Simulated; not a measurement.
# Preparing MgF2 (P4_2/mnm) as a host crystal, part 2 of 2

Aim: the runs on the perfect crystal MgF2 (P4_2/mnm) that a defect calculation needs first.

Plane-wave PAW DFT, PBEsol; single point of the host's primitive cell on a dense mesh; PAW set soft_1 (the session's first sound run).

So far: The structure; Primitive cell on a dense mesh; Self-consistent run; Defect free supercell relaxed from its symmetric sites.

## 5. Defect free supercell relaxed from displaced atoms

This step: plane-wave PAW DFT, PBEsol; relaxation of the defect-free supercell from random displacements, a test of the host's stability; PAW set soft_1.

The input, pristine.rattled/input.yaml:

```yaml
crystal:
  lattice:
    - [0.0, 9.2787372298, 6.1272823674]
    - [9.2787372298, 0.0, 6.1272823674]
    - [9.2787372298, 9.2787372298, 0.0]
  atoms:
    - { symbol: Mg, position: [0.125, 0.125, 0.125] }
    - { symbol: Mg, position: [0.375, 0.375, 0.375] }
    - { symbol: Mg, position: [0.0, 0.0, 0.0] }
    - { symbol: Mg, position: [0.25, 0.25, 0.25] }
    - { symbol: F, position: [0.0, 0.0, 0.3482686924] }
    - { symbol: F, position: [0.25, 0.25, 0.0982686924] }
    - { symbol: F, position: [0.2232686924, 0.0267313076, 0.375] }
    - { symbol: F, position: [0.4732686924, 0.2767313076, 0.125] }
    - { symbol: F, position: [0.0, 0.0, 0.1517313076] }
    - { symbol: F, position: [0.25, 0.25, 0.4017313076] }
    - { symbol: F, position: [0.0267313076, 0.2232686924, 0.375] }
    - { symbol: F, position: [0.2767313076, 0.4732686924, 0.125] }
    - { symbol: Mg, position: [0.125, 0.125, 0.625] }
    - { symbol: Mg, position: [0.375, 0.375, 0.875] }
    - { symbol: Mg, position: [0.0, 0.0, 0.5] }
    - { symbol: Mg, position: [0.25, 0.25, 0.75] }
    - { symbol: F, position: [0.0, 0.0, 0.8482686924] }
    - { symbol: F, position: [0.25, 0.25, 0.5982686924] }
    - { symbol: F, position: [0.2232686924, 0.0267313076, 0.875] }
    - { symbol: F, position: [0.4732686924, 0.2767313076, 0.625] }
    - { symbol: F, position: [0.0, 0.0, 0.6517313076] }
    - { symbol: F, position: [0.25, 0.25, 0.9017313076] }
    - { symbol: F, position: [0.0267313076, 0.2232686924, 0.875] }
    - { symbol: F, position: [0.2767313076, 0.4732686924, 0.625] }
    - { symbol: Mg, position: [0.125, 0.625, 0.125] }
    - { symbol: Mg, position: [0.375, 0.875, 0.375] }
    - { symbol: Mg, position: [0.0, 0.5, 0.0] }
    - { symbol: Mg, position: [0.25, 0.75, 0.25] }
    - { symbol: F, position: [0.0, 0.5, 0.3482686924] }
    - { symbol: F, position: [0.25, 0.75, 0.0982686924] }
[... 60 atom lines left out ...]
    - { symbol: F, position: [0.7232686924, 0.5267313076, 0.875] }
    - { symbol: F, position: [0.9732686924, 0.7767313076, 0.625] }
    - { symbol: F, position: [0.5, 0.5, 0.6517313076] }
    - { symbol: F, position: [0.75, 0.75, 0.9017313076] }
    - { symbol: F, position: [0.5267313076, 0.7232686924, 0.875] }
    - { symbol: F, position: [0.7767313076, 0.9732686924, 0.625] }
basis:
  ecutwfc: 420
  xc_grid: 2
hamiltonian:
  xc: pbesol
  pseudopotentials: { kind: paw, paw: { folder: soft_1 }, xc_functional: pbe }
kpoints:
  mp_grid: { grid: [1, 1, 1], shift: [0.25, 0.25, 0.25] }
scf:
  occupations: { method: fermi_dirac, width: 0.01 }
  max_iter: 80
output:
  forces: true
relax:
  f_tol: 0.01
  max_steps: 120
  random_displacement: { amplitude: 0.08, seed: 3206 }
checkpoint:
  write: "../pristine.rattled.run"
  compress: false
  write_wavefunctions: false
  write_every: 100000
```

Run with:

```sh
> dft run input.yaml --threads 4 --pin off --max-ram 15073MiB --backend cpu --events-out ev --progress --plain --runs-dir out
```

Numbers of over 12 decimals in the logs are rounded to 6 here.

Log:

```text
[...]
Crystal: 96 atoms, lattice volume = 1055.056 Å³
Basis set: ecut = 420 eV, 20593 PW (Γ), exchange–correlation on 150×150×180 points (8 copies of the dense FFT grid, shifted against one another)
Bands: 480, of which v1, the nominal top of the filled ones, is band 384 counted from 1 (383 counted from 0)
Symmetry: 1 space group operations
k-points: 1
[...]
SCF iter   1: F=—  HF=-112604.712852 eV  |F-HF|=—  |Δ(HF+E_count)|=         —  Δρ=1.16e-1  dr2=9.44e1  ethr=3.10e-3  ⟨swp⟩=6.0  Hψ=2051  notcnv=0  defer=25
[...]
SCF iter   9: F=-112571.367537 eV  HF=-112571.367537 eV  |F-HF|=2.57e-7  |Δ(HF+E_count)|=   1.75e-6  Δρ=1.79e-5  dr2=2.04e-6  ethr=3.26e-10  ⟨swp⟩=4.0  Hψ=1504  notcnv=0
SCF 1 converged in 9 iterations: F = -112571.367537 eV  dr2 = 2.04e-6
[...]
relax step   1: F+E_penalty+E_count = -112571.36753735 eV  Δ(F+E_penalty+E_count) = +0.000e0 eV  max|allowed force component| = 1.730e0 eV/Å  Δτ_max = 0.0000 Å  (9 SCF iters, dr2 threshold 2.50e-6 eV, accepted)
[... the SCF cycles and remarks between the steps are left out from here to the last step ...]
relax step   2: F+E_penalty+E_count = -112572.89562984 eV  Δ(F+E_penalty+E_count) = -1.528e0 eV  max|allowed force component| = 1.175e0 eV/Å  Δτ_max = 0.0627 Å  (5 SCF iters, dr2 threshold 1.00e-4 eV, accepted)
relax step   3: F+E_penalty+E_count = -112574.33016392 eV  Δ(F+E_penalty+E_count) = -1.435e0 eV  max|allowed force component| = 2.313e-2 eV/Å  Δτ_max = 0.0771 Å  (6 SCF iters, dr2 threshold 8.62e-5 eV, accepted)
relax step   4: F+E_penalty+E_count = -112574.33016750 eV  Δ(F+E_penalty+E_count) = -3.584e-6 eV  max|allowed force component| = 2.278e-2 eV/Å  Δτ_max = 0.0000 Å  (4 SCF iters, accepted)
SCF iter   1: F=—  HF=-112574.331069 eV  |F-HF|=—  |Δ(HF+E_count)|=         —  Δρ=7.25e-4  dr2=2.48e-3  ethr=4.38e-6  ⟨swp⟩=5.0  Hψ=782  notcnv=0  defer=90
[...]
SCF iter   5: F=-112574.331215 eV  HF=-112574.331215 eV  |F-HF|=2.20e-8  |Δ(HF+E_count)|=   3.06e-7  Δρ=3.88e-6  dr2=9.29e-8  ethr=1.30e-11  ⟨swp⟩=3.0  Hψ=1563  notcnv=0
SCF 5 converged in 5 iterations: F = -112574.331215 eV  dr2 = 9.29e-8
relax step   5: F+E_penalty+E_count = -112574.33121483 eV  Δ(F+E_penalty+E_count) = -1.047e-3 eV  max|allowed force component| = 5.821e-4 eV/Å  Δτ_max = 0.0073 Å  (5 SCF iters, accepted)
SCF converged after 5 iterations
Free energy (F): -112574.331215 eV
[...]
Internal energy: -112574.331215 eV  (E = F + TS)
E sigma→0 (E₀):  -112574.331215 eV
Fermi energy:    5.740908 eV
[...]
--- Forces (eV/Å), atoms counted from 1 ---
  atom   1  Mg     0.00022474    -0.00015517     0.00011866
  atom   2  Mg     0.00029667     0.00035970    -0.00012122
  atom   3  Mg    -0.00007764    -0.00012967    -0.00000649
  atom   4  Mg     0.00008707    -0.00011006     0.00022317
  atom   5  F     -0.00005602    -0.00020124     0.00027413
  atom   6  F      0.00024206    -0.00010627     0.00009781
  atom   7  F     -0.00025729    -0.00029042     0.00015954
  atom   8  F     -0.00032954    -0.00039758     0.00000501
  atom   9  F      0.00000170    -0.00009412    -0.00005827
  atom  10  F     -0.00013959     0.00005734     0.00017597
  atom  11  F      0.00023052     0.00021823    -0.00019348
  atom  12  F     -0.00011035    -0.00013309     0.00010268
  atom  13  Mg     0.00002463    -0.00029500    -0.00007475
  atom  14  Mg     0.00013744     0.00032066     0.00012353
  atom  15  Mg    -0.00021559     0.00030345     0.00005211
  atom  16  Mg    -0.00006150     0.00027370     0.00004296
  atom  17  F      0.00009345    -0.00009511     0.00008648
  atom  18  F      0.00017703    -0.00012384    -0.00011327
  atom  19  F     -0.00014667     0.00010633    -0.00009388
  atom  20  F     -0.00027014    -0.00002229    -0.00002719
  atom  21  F     -0.00040544     0.00036651    -0.00013425
  atom  22  F     -0.00001963     0.00022589    -0.00005099
  atom  23  F     -0.00009810     0.00013864     0.00012522
  atom  24  F      0.00014830     0.00027078    -0.00005758
  atom  25  Mg    -0.00015599    -0.00010594    -0.00000050
  atom  26  Mg    -0.00007521     0.00006483    -0.00004788
  atom  27  Mg     0.00033055     0.00015560    -0.00007514
  atom  28  Mg    -0.00034594     0.00004962     0.00010676
  atom  29  F      0.00011366     0.00016347     0.00022937
  atom  30  F     -0.00013765     0.00009307    -0.00011084
  atom  31  F      0.00006596     0.00027453     0.00001056
  atom  32  F     -0.00037505    -0.00000695    -0.00014953
  atom  33  F      0.00000194     0.00024738    -0.00018837
  atom  34  F     -0.00008969     0.00013624     0.00002362
  atom  35  F      0.00003572    -0.00000229     0.00016576
  atom  36  F      0.00003230     0.00010773     0.00008147
  atom  37  Mg     0.00001480     0.00009528    -0.00021245
  atom  38  Mg    -0.00007867     0.00010855     0.00018811
  atom  39  Mg    -0.00010695     0.00007042     0.00022616
  atom  40  Mg     0.00032651    -0.00014904    -0.00014233
[...]
atom  85  Mg    -0.00049802    -0.00044521     0.00001408
  atom  86  Mg     0.00019709    -0.00015954    -0.00003271
  atom  87  Mg    -0.00026451     0.00009817     0.00000796
  atom  88  Mg    -0.00058213     0.00003461     0.00000588
  atom  89  F      0.00023728    -0.00013182     0.00034727
  atom  90  F      0.00002542    -0.00018825     0.00003949
  atom  91  F     -0.00016202    -0.00006116    -0.00002917
  atom  92  F     -0.00036518    -0.00022860    -0.00010339
  atom  93  F     -0.00007821     0.00024626    -0.00016361
  atom  94  F     -0.00014437     0.00001526     0.00014401
  atom  95  F     -0.00004499    -0.00007097     0.00015016
  atom  96  F     -0.00001780     0.00013436     0.00024515
  max |Σ_I F_I| component: 3.18e-4 eV/Å
--- Relaxed structure (5 steps of the walk, 5 accepted, 0 SCFs on fresh bases) ---
  F+E_penalty+E_count = -112574.33121483 eV   max|allowed force component| = 5.821e-4 eV/Å
  atoms:
    - { symbol: Mg, position: [0.125085, 0.125013, 0.125075] }
    - { symbol: Mg, position: [0.375085, 0.375025, 0.375052] }
    - { symbol: Mg, position: [8.84219480488428e-5, 1.7169214440504725e-5, 7.147453666937664e-5] }
    - { symbol: Mg, position: [0.250090, 0.250007, 0.250071] }
    - { symbol: F, position: [9.342537582283068e-5, -6.227357046107157e-6, 0.348366] }
    - { symbol: F, position: [0.250130, 0.249989, 0.098344] }
    - { symbol: F, position: [0.223358, 0.026724, 0.375110] }
    - { symbol: F, position: [0.473375, 0.276726, 0.125114] }
    - { symbol: F, position: [7.315689122990029e-5, 2.7379257738061128e-5, 0.151787] }
    - { symbol: F, position: [0.250058, 0.250027, 0.401792] }
    - { symbol: F, position: [0.026806, 0.223318, 0.375014] }
    - { symbol: F, position: [0.276797, 0.473297, 0.125073] }
    - { symbol: Mg, position: [0.125096, 0.125015, 0.625073] }
    - { symbol: Mg, position: [0.375090, 0.375010, 0.875054] }
    - { symbol: Mg, position: [6.607555479835567e-5, 3.479700132628625e-5, 0.500072] }
    - { symbol: Mg, position: [0.250076, 0.250034, 0.750059] }
    - { symbol: F, position: [0.000112, -8.772987073001565e-6, 0.848357] }
    - { symbol: F, position: [0.250120, 0.250010, 0.598338] }
    - { symbol: F, position: [0.223372, 0.026746, 0.875070] }
    - { symbol: F, position: [0.473367, 0.276749, 0.625093] }
    - { symbol: F, position: [5.013839432012449e-5, 7.172191909211981e-5, 0.651775] }
    - { symbol: F, position: [0.250051, 0.250037, 0.901783] }
    - { symbol: F, position: [0.026789, 0.223306, 0.875046] }
    - { symbol: F, position: [0.276794, 0.473318, 0.625039] }
    - { symbol: Mg, position: [0.125088, 0.625017, 0.125075] }
    - { symbol: Mg, position: [0.375091, 0.875030, 0.375052] }
    - { symbol: Mg, position: [9.899052699238742e-5, 0.500024, 4.526129824089509e-5] }
    - { symbol: Mg, position: [0.250076, 0.750026, 0.250070] }
    - { symbol: F, position: [8.15634029143475e-5, 0.500001, 0.348357] }
    - { symbol: F, position: [0.250096, 0.750024, 0.098347] }
    - { symbol: F, position: [0.223368, 0.526739, 0.375060] }
    - { symbol: F, position: [0.473370, 0.776739, 0.125099] }
    - { symbol: F, position: [7.878349781809124e-5, 0.500057, 0.151754] }
    - { symbol: F, position: [0.250054, 0.750048, 0.401781] }
    - { symbol: F, position: [0.026789, 0.723301, 0.375058] }
    - { symbol: F, position: [0.276797, 0.973308, 0.125050] }
    - { symbol: Mg, position: [0.125085, 0.625038, 0.625060] }
    - { symbol: Mg, position: [0.375079, 0.875024, 0.875063] }
    - { symbol: Mg, position: [8.027362604506871e-5, 0.500017, 0.500065] }
    - { symbol: Mg, position: [0.250112, 0.750011, 0.750056] }
    - { symbol: F, position: [0.000111, 0.500003, 0.848340] }
    - { symbol: F, position: [0.250157, 0.749988, 0.598331] }
    - { symbol: F, position: [0.223384, 0.526726, 0.875075] }
    - { symbol: F, position: [0.473390, 0.776735, 0.625105] }
    - { symbol: F, position: [7.765833482531459e-5, 0.500046, 0.651766] }
    - { symbol: F, position: [0.250059, 0.750028, 0.901791] }
    - { symbol: F, position: [0.026826, 0.723314, 0.874998] }
    - { symbol: F, position: [0.276808, 0.973301, 0.625047] }
    - { symbol: Mg, position: [0.625096, 0.125017, 0.125072] }
    - { symbol: Mg, position: [0.875088, 0.375026, 0.375037] }
    - { symbol: Mg, position: [0.500087, 2.2109896013922103e-5, 6.216247528445518e-5] }
    - { symbol: Mg, position: [0.750091, 0.250029, 0.250053] }
    - { symbol: F, position: [0.500114, -5.836727382912965e-6, 0.348354] }
    - { symbol: F, position: [0.750119, 0.250022, 0.098331] }
    - { symbol: F, position: [0.723376, 0.026738, 0.375064] }
    - { symbol: F, position: [0.973379, 0.276732, 0.125086] }
    - { symbol: F, position: [0.500051, 7.379542220486979e-5, 0.151770] }
    - { symbol: F, position: [0.750061, 0.250026, 0.401781] }
    - { symbol: F, position: [0.526805, 0.223313, 0.375036] }
    - { symbol: F, position: [0.776813, 0.473315, 0.125046] }
    - { symbol: Mg, position: [0.625077, 0.125036, 0.625071] }
    - { symbol: Mg, position: [0.875085, 0.375030, 0.875045] }
    - { symbol: Mg, position: [0.500096, 2.5082753670746527e-5, 0.500063] }
    - { symbol: Mg, position: [0.750099, 0.250005, 0.750060] }
[...]
- { symbol: Mg, position: [0.625088, 0.625024, 0.125082] }
    - { symbol: Mg, position: [0.875075, 0.875014, 0.375074] }
    - { symbol: Mg, position: [0.500085, 0.500007, 8.18795423920271e-5] }
    - { symbol: Mg, position: [0.750095, 0.750010, 0.250072] }
[...]
- { symbol: F, position: [0.500085, 0.500039, 0.151778] }
    - { symbol: F, position: [0.750056, 0.750013, 0.401808] }
    - { symbol: F, position: [0.526814, 0.723324, 0.375004] }
    - { symbol: F, position: [0.776801, 0.973299, 0.125062] }
    - { symbol: Mg, position: [0.625088, 0.625009, 0.625098] }
    - { symbol: Mg, position: [0.875100, 0.875016, 0.875057] }
    - { symbol: Mg, position: [0.500076, 0.500038, 0.500064] }
    - { symbol: Mg, position: [0.750071, 0.750029, 0.750085] }
    - { symbol: F, position: [0.500096, 0.499970, 0.848379] }
    - { symbol: F, position: [0.750109, 0.750007, 0.598361] }
    - { symbol: F, position: [0.723371, 0.526740, 0.875078] }
    - { symbol: F, position: [0.973366, 0.776747, 0.625108] }
    - { symbol: F, position: [0.500068, 0.500064, 0.651768] }
    - { symbol: F, position: [0.750054, 0.750033, 0.901799] }
    - { symbol: F, position: [0.526784, 0.723297, 0.875066] }
    - { symbol: F, position: [0.776781, 0.973310, 0.625064] }
```

The job ended after 98 s (4 threads of Arm Neoverse V2, shared host; peak memory 2.6 GiB).

Step by step:

```csv
step,energy less that of the first step (eV),largest force component (eV/Å)
1,0.0000,1.7305
2,-1.5281,1.1745
3,-2.9626,0.0231
4,-2.9626,0.0228
5,-2.9637,0.0006
```

The relaxation ends 31 meV an atom lower than the displaced start, with a largest force component of 5.8e-4 eV/Å.

## 6. What came out

```json
{
 "supercell relaxed in its symmetry less the displaced and relaxed one": "0.000 eV",
 "energy an atom at one point at (¼, ¼, ¼) less that on the dense mesh": "0.000 eV"
}
```

In words: Step 5: The energy fell by 2.964 eV from the randomly displaced start; the atoms end within 0.005 Å of the sites as typed. The displaced cell ends within 0.01 eV of the symmetric one relaxed in its symmetry, so no lower structure shows in this supercell. All at zero temperature.

[Logs are printed without paths, hosts, clocks, repeated set-up lines and the standing remarks that a program may print on its own settings, such as how far it seeks lower states.]

[Hosts, paths, dates, database ids (printed as entryN), source tags and the programs' standing remarks are cut or masked in the printed files.]

[Runs of the host that timed out are not shown.]

[For some hosts the program warned that the k-mesh of the response run may be too coarse for force constants and the static dielectric constant; such warnings are not always shown.]
